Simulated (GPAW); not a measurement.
# Near-edge structure at the Se K edge of MgSe (Fm-3m)

Aim: the near-edge shape at the Se K edge of MgSe (Fm-3m), and what the core hole does to it.

Calculated with GPAW 26.7.0; X-ray absorption from dipole matrix elements to empty bands, plane-wave PAW PBE.

Report form: the programs' logs are mostly left out.

The database entry behind the starting cell differs from later determinations by our own check (0.1 to 0.3 % short, probably kX units), so it need not match the best structure at ambient conditions.

### Step 1. Starting point

Symmetry: Fm-3m, No. 225, cubic system. The conventional cell has a = 5.451 Å, b = 5.451 Å, c = 5.451 Å, α = 90.00°, β = 90.00°, γ = 90.00°. Se has 6 Mg at 2.73 Å nearest. Nearest to Mg lie 6 Se at 2.73 Å. Farther neighbours and most contacts between anions are not listed.

Structure file:

```xyz
2
Lattice="0.0000 2.7255 2.7255 2.7255 0.0000 2.7255 2.7255 2.7255 0.0000" Properties=species:S:1:pos:R:3 pbc="T T T"
Se    2.7255    2.7255    2.7255
Mg    0.0000    0.0000    0.0000
```

### Step 2. Ground state of the crystal

A plain self-consistent run shows whether there is a gap, which decides the set-up of the core-hole run.

scf.py

```python
import numpy as np
from ase import Atoms
from ase.parallel import parprint, paropen
from gpaw import GPAW, PW, FermiDirac, Mixer, MixerDif, setup_paths
from gpaw.test import gen
setup_paths.insert(0, '.')
gen('Se', name='nch1s', xcname='PBE', corehole=(1, 0, 0), write_xml=True)
from gpaw.mpi import world
world.barrier()

atoms = Atoms('SeMg',
    cell=[[0, 2.7255, 2.7255],
     [2.7255, 0, 2.7255],
     [2.7255, 2.7255, 0]],
    scaled_positions=[[0.5, 0.5, 0.5],
     [0, 0, 0]],
    pbc=True)
atoms.calc = calc = GPAW(legacy_gpaw=True, mode=PW(430), xc='PBE', setups={0: 'nch1s'},
    kpts={'size': (8, 8, 8), 'gamma': True}, occupations=FermiDirac(0.05),
    charge=0, mixer=Mixer(0.1, 5, 50), maxiter=150,
    convergence={'density': 0.0001}, txt='scf.txt')
energy = atoms.get_potential_energy() + calc.get_reference_energy()
ef = calc.get_fermi_level()
out = dict(energy=energy, fermi=ef, forces=atoms.get_forces().tolist())
parprint(f'all-electron energy {energy:.4f} eV, Fermi level {ef:.4f} eV')
ev = np.array([[calc.get_eigenvalues(k, s) for k in range(len(calc.get_ibz_k_points()))] for s in range(calc.get_number_of_spins())])
out['homo'], out['lumo'], out['counts'] = ev[ev < ef].max(), ev[ev > ef].min(), sorted(set((ev < ef).sum((0, 2)).tolist()))
out['filled'] = (ev[:, 0] < ef).sum(1).tolist()
import json
with paropen('out.json', 'w') as f:
    json.dump(out, f)
```

On the command line:

```
> OMP_NUM_THREADS=1 mpirun -n 4 gpaw python scf.py
```

Run time: 5.7 s. Hardware: 4 MPI ranks of Arm Neoverse V1, shared host; peak memory 0.15 GiB.

The mesh shows a gap of 1.82 eV, so the hole is first treated in a charged cell, without the excited electron.

### Step 3. Spectrum without a core hole, Se atom 1

Without a hole the spectrum is the empty density of states of the right symmetry on the absorber, weighted by matrix elements. It needs only the small cell and serves as the baseline. The data set with a hole of occupation 0 only carries the core orbital.

The absorber has 6 Mg at 2.73 Å (octahedral, site symmetry m-3m).

xas.py

```python
import numpy as np
from ase import Atoms
from ase.parallel import parprint, paropen
from gpaw import GPAW, PW, FermiDirac, Mixer, MixerDif, setup_paths
from gpaw.test import gen
setup_paths.insert(0, '.')
gen('Se', name='nch1s', xcname='PBE', corehole=(1, 0, 0), write_xml=True)
from gpaw.mpi import world
world.barrier()

atoms = Atoms('SeMg',
    cell=[[0, 2.7255, 2.7255],
     [2.7255, 0, 2.7255],
     [2.7255, 2.7255, 0]],
    scaled_positions=[[0.5, 0.5, 0.5],
     [0, 0, 0]],
    pbc=True)
atoms.calc = calc = GPAW(legacy_gpaw=True, mode=PW(430), xc='PBE', setups={0: 'nch1s'},
    kpts={'size': (8, 8, 8), 'gamma': True}, occupations=FermiDirac(0.02),
    charge=0, mixer=Mixer(0.1, 5, 50), maxiter=150,
    convergence={'density': 0.0001}, txt='scf.txt')
energy = atoms.get_potential_energy() + calc.get_reference_energy()
ef = calc.get_fermi_level()
out = dict(energy=energy, fermi=ef, forces=atoms.get_forces().tolist())
parprint(f'all-electron energy {energy:.4f} eV, Fermi level {ef:.4f} eV')
ev = np.array([[calc.get_eigenvalues(k, s) for k in range(len(calc.get_ibz_k_points()))] for s in range(calc.get_number_of_spins())])
out['homo'], out['lumo'], out['counts'] = ev[ev < ef].max(), ev[ev > ef].min(), sorted(set((ev < ef).sum((0, 2)).tolist()))
out['filled'] = (ev[:, 0] < ef).sum(1).tolist()

from ase.units import Ha
from gpaw.xas import dipole_matrix_elements
nb = int(calc.get_number_of_electrons() / 2) + 27
top = nb
nscf = calc.fixed_density(kpts={'size': (6, 6, 6), 'gamma': True},
    convergence={'eigenstates': 1.0}, txt='nscf.txt')
nscf.diagonalize_full_hamiltonian(nbands=nb)
cell = atoms.cell.array
ops = [cell.T @ U.T @ np.linalg.inv(cell.T) for U in nscf.wfs.kd.symmetry.op_scc]
filled = [8]  # bands filled in the ground state, by spin
E = np.arange(-25, 34, 0.1)
fwhm = np.interp(E, [4, 25], [2.33, 3.5])
Y, X, zero, highest = 0, 0, 1e9, 1e9
for spin in range(nscf.get_number_of_spins()):
    wfs = nscf.wfs
    A = dipole_matrix_elements(wfs.setups[0])
    eps = np.zeros((wfs.kd.nibzkpts, nb))
    d = np.zeros((3, A.shape[1], wfs.kd.nibzkpts, nb), complex)
    for kpt in wfs.kpt_u:
        if kpt.s == spin and 0 in kpt.P_ani:
            eps[kpt.k] = kpt.eps_n * Ha
            d[:, :, kpt.k] = (kpt.weight * wfs.nspins / 2) ** 0.5 * np.inner(A, kpt.P_ani[0])
    world.sum(eps)
    world.sum(d)
    T = np.einsum('amkn,bmkn->abkn', d, d.conj()).real
    T = sum(np.einsum('ai,ijkn,bj->abkn', R, T, R) for R in ops) / len(ops)
    empty = np.ones_like(eps, bool) & (np.arange(nb) >= filled[spin])
    zero, highest = min(zero, eps[empty].min()), min(highest, eps[:, top - 1].min())
    lines = [(eps, T, empty)] if spin == 0 else lines + [(eps, T, empty)]
for eps, T, empty in lines:
    f = np.einsum('aakn->akn', T).reshape(3, -1)
    x = eps.ravel() - zero
    w = np.interp(x, E, fwhm) / 2.35482
    g = np.exp(-0.5 * ((E[:, None] - x) / w) ** 2) / (w * (2 * np.pi) ** 0.5)
    Y = Y + (f * empty.ravel()) @ g.T
    X = X + (f * ~empty.ravel()) @ g.T
out.update(E=E.round(2).tolist(), xas=Y.tolist(), xes=X.tolist(), zero=zero, valid=highest - zero, nk=len(eps), nb=nb)
for i in range(0, len(E), 10):
    parprint(f'{E[i]:7.2f}', *(f'{v:10.3e}' for v in Y[:, i]))
import json
with paropen('out.json', 'w') as f:
    json.dump(out, f)
```

On the command line:

```
> OMP_NUM_THREADS=1 mpirun -n 4 gpaw python xas.py
```

It took 12 s on 4 MPI ranks; peak memory 0.25 GiB; 47 s of CPU time.

The Se K spectrum, Se atom 1, no core hole (energy from the lowest empty level; intensity scaled to a mean of 1 over the first 20 eV):

```
E (eV)  intensity
  -2.0       0.00
  -1.5       0.00
  -1.0       0.01
  -0.5       0.02
   0.0       0.04
   0.5       0.09
   1.0       0.17
   1.5       0.30
   2.0       0.45
   2.5       0.61
   3.0       0.76
   3.5       0.88
   4.0       0.97
   4.5       1.03
   5.0       1.09
   5.5       1.21
   6.0       1.41
   6.5       1.64
   7.0       1.78
   7.5       1.77
   8.0       1.63
   8.5       1.46
   9.0       1.33
   9.5       1.26
  10.0       1.22
  10.5       1.17
  11.0       1.08
  11.5       0.97
  12.0       0.86
  12.5       0.78
  13.0       0.71
  13.5       0.66
  14.0       0.63
  14.5       0.66
  15.0       0.75
  15.5       0.92
  16.0       1.11
  16.5       1.27
  17.0       1.36
  17.5       1.35
  18.0       1.25
  18.5       1.09
  19.0       0.92
  19.5       0.79
  20.0       0.71
  20.5       0.68
  21.0       0.69
  21.5       0.73
  22.0       0.78
  22.5       0.80
  23.0       0.81
  23.5       0.78
  24.0       0.74
  24.5       0.68
  25.0       0.63
  25.5       0.60
  26.0       0.59
  26.5       0.62
  27.0       0.67
  27.5       0.74
  28.0       0.81
  28.5       0.87
  29.0       0.91
  29.5       0.94
  30.0       0.94
  30.5       0.91
  31.0       0.86
  31.5       0.80
```

Main maxima below 30 eV (height): 7.2 eV (1.80), 17.2 eV (1.37), 22.8 eV (0.81) and 29.8 eV (0.94). A K edge sees empty p states on the absorber.

The same matrix elements for filled bands give the Se K emission of Se atom 1 (ground-state approximation; energy from the lowest empty level, largest value 1):

```csv
E (eV),emission
-24.00,0.00
-23.25,0.00
-22.50,0.00
-21.75,0.00
-21.00,0.00
-20.25,0.00
-19.50,0.00
-18.75,0.00
-18.00,0.00
-17.25,0.00
-16.50,0.00
-15.75,0.00
-15.00,0.00
-14.25,0.00
-13.50,0.00
-12.75,0.00
-12.00,0.00
-11.25,0.00
-10.50,0.00
-9.75,0.00
-9.00,0.00
-8.25,0.02
-7.50,0.09
-6.75,0.23
-6.00,0.41
-5.25,0.56
-4.50,0.73
-3.75,0.93
-3.00,0.99
-2.25,0.78
-1.50,0.42
-0.75,0.15
0.00,0.03
0.75,0.00
1.50,0.00
2.25,0.00
3.00,0.00
```

Emission maxima: -3.2 eV (1.00).

### Step 4. Reference energy of the supercell

The photon energy needs a difference of total energies, so the cell and mesh of the coming hole run are first run without a hole.

Edit scf.py of step 2 so:

```diff
@@ -10,11 +10,21 @@
 
-atoms = Atoms('SeMg',
-    cell=[[0, 2.7255, 2.7255],
-     [2.7255, 0, 2.7255],
-     [2.7255, 2.7255, 0]],
-    scaled_positions=[[0.5, 0.5, 0.5],
-     [0, 0, 0]],
+atoms = Atoms('Se6Mg6',
+    cell=[[2.7255, 2.7255, -5.451],
+     [2.7255, 5.451, 2.7255],
+     [5.451, -2.7255, -2.7255]],
+    scaled_positions=[[0.75, 0.75, 0.25],
+     [0.91666667, 0.25, 0.41666667],
+     [0.08333333, 0.75, 0.58333333],
+     [0.25, 0.25, 0.75],
+     [0.41666667, 0.75, 0.91666667],
+     [0.58333333, 0.25, 0.08333333],
+     [0, 0, 0],
+     [0.16666667, 0.5, 0.16666667],
+     [0.33333333, 0, 0.33333333],
+     [0.5, 0.5, 0.5],
+     [0.66666667, 0, 0.66666667],
+     [0.83333333, 0.5, 0.83333333]],
     pbc=True)
 atoms.calc = calc = GPAW(legacy_gpaw=True, mode=PW(430), xc='PBE', setups={0: 'nch1s'},
-    kpts={'size': (8, 8, 8), 'gamma': True}, occupations=FermiDirac(0.05),
+    kpts={'size': (3, 3, 3), 'gamma': True}, occupations=FermiDirac(0.02),
     charge=0, mixer=Mixer(0.1, 5, 50), maxiter=150,
```

On the command line:

```
> OMP_NUM_THREADS=1 mpirun -n 4 gpaw python scf.py
```

It took 21 s on 4 MPI ranks; peak memory 0.23 GiB; 82 s of CPU time.

Reference energy: -429364.346 eV with the cores included.

### Step 5. Spectrum with FCH, Se atom 1

The holes are 6.7 Å apart. In GPAW the data set carries the hole's charge, so charge=0 means a charged cell and charge=-1 a neutral one. The excited electron is left out and a uniform background balances the charge. After the field has converged, empty bands are computed with the density fixed and the dipole matrix elements are summed.

Edit xas.py of step 3 so:

```diff
@@ -6,3 +6,3 @@
 setup_paths.insert(0, '.')
-gen('Se', name='nch1s', xcname='PBE', corehole=(1, 0, 0), write_xml=True)
+gen('Se', name='fch1s', xcname='PBE', corehole=(1, 0, 1), write_xml=True)
 from gpaw.mpi import world
@@ -10,11 +10,21 @@
 
-atoms = Atoms('SeMg',
-    cell=[[0, 2.7255, 2.7255],
-     [2.7255, 0, 2.7255],
-     [2.7255, 2.7255, 0]],
-    scaled_positions=[[0.5, 0.5, 0.5],
-     [0, 0, 0]],
+atoms = Atoms('Se6Mg6',
+    cell=[[2.7255, 2.7255, -5.451],
+     [2.7255, 5.451, 2.7255],
+     [5.451, -2.7255, -2.7255]],
+    scaled_positions=[[0.75, 0.75, 0.25],
+     [0.91666667, 0.25, 0.41666667],
+     [0.08333333, 0.75, 0.58333333],
+     [0.25, 0.25, 0.75],
+     [0.41666667, 0.75, 0.91666667],
+     [0.58333333, 0.25, 0.08333333],
+     [0, 0, 0],
+     [0.16666667, 0.5, 0.16666667],
+     [0.33333333, 0, 0.33333333],
+     [0.5, 0.5, 0.5],
+     [0.66666667, 0, 0.66666667],
+     [0.83333333, 0.5, 0.83333333]],
     pbc=True)
-atoms.calc = calc = GPAW(legacy_gpaw=True, mode=PW(430), xc='PBE', setups={0: 'nch1s'},
-    kpts={'size': (8, 8, 8), 'gamma': True}, occupations=FermiDirac(0.02),
+atoms.calc = calc = GPAW(legacy_gpaw=True, mode=PW(430), xc='PBE', setups={0: 'fch1s'},
+    kpts={'size': (3, 3, 3), 'gamma': True}, occupations=FermiDirac(0.02),
     charge=0, mixer=Mixer(0.1, 5, 50), maxiter=150,
@@ -31,11 +41,10 @@
 from gpaw.xas import dipole_matrix_elements
-nb = int(calc.get_number_of_electrons() / 2) + 27
-top = nb
-nscf = calc.fixed_density(kpts={'size': (6, 6, 6), 'gamma': True},
-    convergence={'eigenstates': 1.0}, txt='nscf.txt')
-nscf.diagonalize_full_hamiltonian(nbands=nb)
+nb = int(calc.get_number_of_electrons() / 2) + 147
+top, nb = nb, nb + 8 + nb // 12
+nscf = calc.fixed_density(kpts={'size': (4, 3, 4), 'gamma': True}, nbands=nb,
+    convergence={'bands': top, 'eigenstates': 1e-5}, maxiter=60, txt='nscf.txt')
 cell = atoms.cell.array
 ops = [cell.T @ U.T @ np.linalg.inv(cell.T) for U in nscf.wfs.kd.symmetry.op_scc]
-filled = [8]  # bands filled in the ground state, by spin
-E = np.arange(-25, 34, 0.1)
+filled = [48]  # bands filled in the ground state, by spin
+E = np.arange(-6, 34, 0.1)
 fwhm = np.interp(E, [4, 25], [2.33, 3.5])
```

On the command line:

```
> OMP_NUM_THREADS=1 mpirun -n 4 gpaw python xas.py
```

The job ended after 2.6 min (4 MPI ranks; peak memory 0.4 GiB; 10 min of CPU time).

The Se K spectrum, Se atom 1, full core hole (charged cell) (energy from the lowest empty level; intensity scaled to a mean of 1 over the first 20 eV):

| E (eV) | intensity |
| --- | --- |
| -2.0 | 0.00 |
| -1.0 | 0.01 |
| 0.0 | 0.06 |
| 1.0 | 0.26 |
| 2.0 | 0.63 |
| 3.0 | 0.97 |
| 4.0 | 1.26 |
| 5.0 | 1.58 |
| 6.0 | 1.74 |
| 7.0 | 1.62 |
| 8.0 | 1.34 |
| 9.0 | 1.16 |
| 10.0 | 0.97 |
| 11.0 | 0.74 |
| 12.0 | 0.62 |
| 13.0 | 0.65 |
| 14.0 | 0.78 |
| 15.0 | 0.95 |
| 16.0 | 1.11 |
| 17.0 | 1.14 |
| 18.0 | 1.04 |
| 19.0 | 0.88 |
| 20.0 | 0.75 |
| 21.0 | 0.69 |
| 22.0 | 0.68 |
| 23.0 | 0.70 |
| 24.0 | 0.71 |
| 25.0 | 0.73 |
| 26.0 | 0.77 |
| 27.0 | 0.81 |
| 28.0 | 0.85 |
| 29.0 | 0.89 |
| 30.0 | 0.92 |

Main maxima below 29 eV (height): 6.2 eV (1.74) and 16.8 eV (1.15). 

### Step 6. What the core hole does

Both curves are counted from their own zero, so only the shift of weight within the empty states shows.

```
E (eV)  no hole   FCH
  -2.0     0.00  0.00
  -1.0     0.01  0.01
   0.0     0.04  0.06
   1.0     0.17  0.26
   2.0     0.45  0.63
   3.0     0.76  0.97
   4.0     0.97  1.26
   5.0     1.09  1.58
   6.0     1.41  1.74
   7.0     1.78  1.62
   8.0     1.63  1.34
   9.0     1.33  1.16
  10.0     1.22  0.97
  11.0     1.08  0.74
  12.0     0.86  0.62
  13.0     0.71  0.65
  14.0     0.63  0.78
  15.0     0.75  0.95
  16.0     1.11  1.11
  17.0     1.36  1.14
  18.0     1.25  1.04
  19.0     0.92  0.88
  20.0     0.71  0.75
  21.0     0.69  0.69
  22.0     0.78  0.68
  23.0     0.81  0.70
  24.0     0.74  0.71
  25.0     0.63  0.73
  26.0     0.59  0.77
  27.0     0.67  0.81
  28.0     0.81  0.85
  29.0     0.91  0.89
  30.0     0.94  0.92
```

With each curve scaled to its own mean, the area from −2 to 6 eV with the hole is 5.6 against 4.2, and the centre of weight from −1 to 20 eV moves by -0.6 eV: the hole pulls the absorber's empty states down.

### Step 7. What came out

| Quantity | Value |
| --- | --- |
| absorber and edge | Se K, atom 1 of the ground-state input (counted from 1) |
| surroundings | 6 Mg at 2.73 Å (octahedral, site symmetry m-3m) |
| highest intensity below 24 eV | 6.2 eV above the zero, height 1.74 |

**Reading.** The Se K edge of atom 1, with 6 Mg at 2.73 Å (octahedral, site symmetry m-3m), has its highest intensity of the first 24 eV at 6.2 eV above the zero, 1.7 times the mean level of the first 20 eV (Gaussian full width 2.33 eV up to 4 eV, rising linearly to 3.5 eV at 25 eV). With each curve scaled to its own mean, the area from −2 to 6 eV with the hole is 5.6 against 4.2, and the centre of weight from −1 to 20 eV moves by -0.6 eV: the hole pulls the absorber's empty states down. The script folds with a Gaussian, whereas the core hole's own line is a Lorentzian, so the onset is too steep and the first peak too high. The structure is a published determination, not relaxed.

[Logs are printed without paths, hosts, clocks, repeated set-up lines and the standing remarks that a program may print on its own settings, such as how far it seeks lower states.]

[Hosts, paths, dates, database ids (printed as entryN), source tags and the programs' standing remarks are cut or masked in the printed files.]

[Lists of maxima count a maximum above −3 eV only where it reaches 4 % of the highest in the window and stands out from its surroundings by 2 % of it (1.5 % where it reaches 55 %); shoulders and weaker maxima are passed over, and of the rest the first, up to two pre-edge ones and the few strongest are named.]
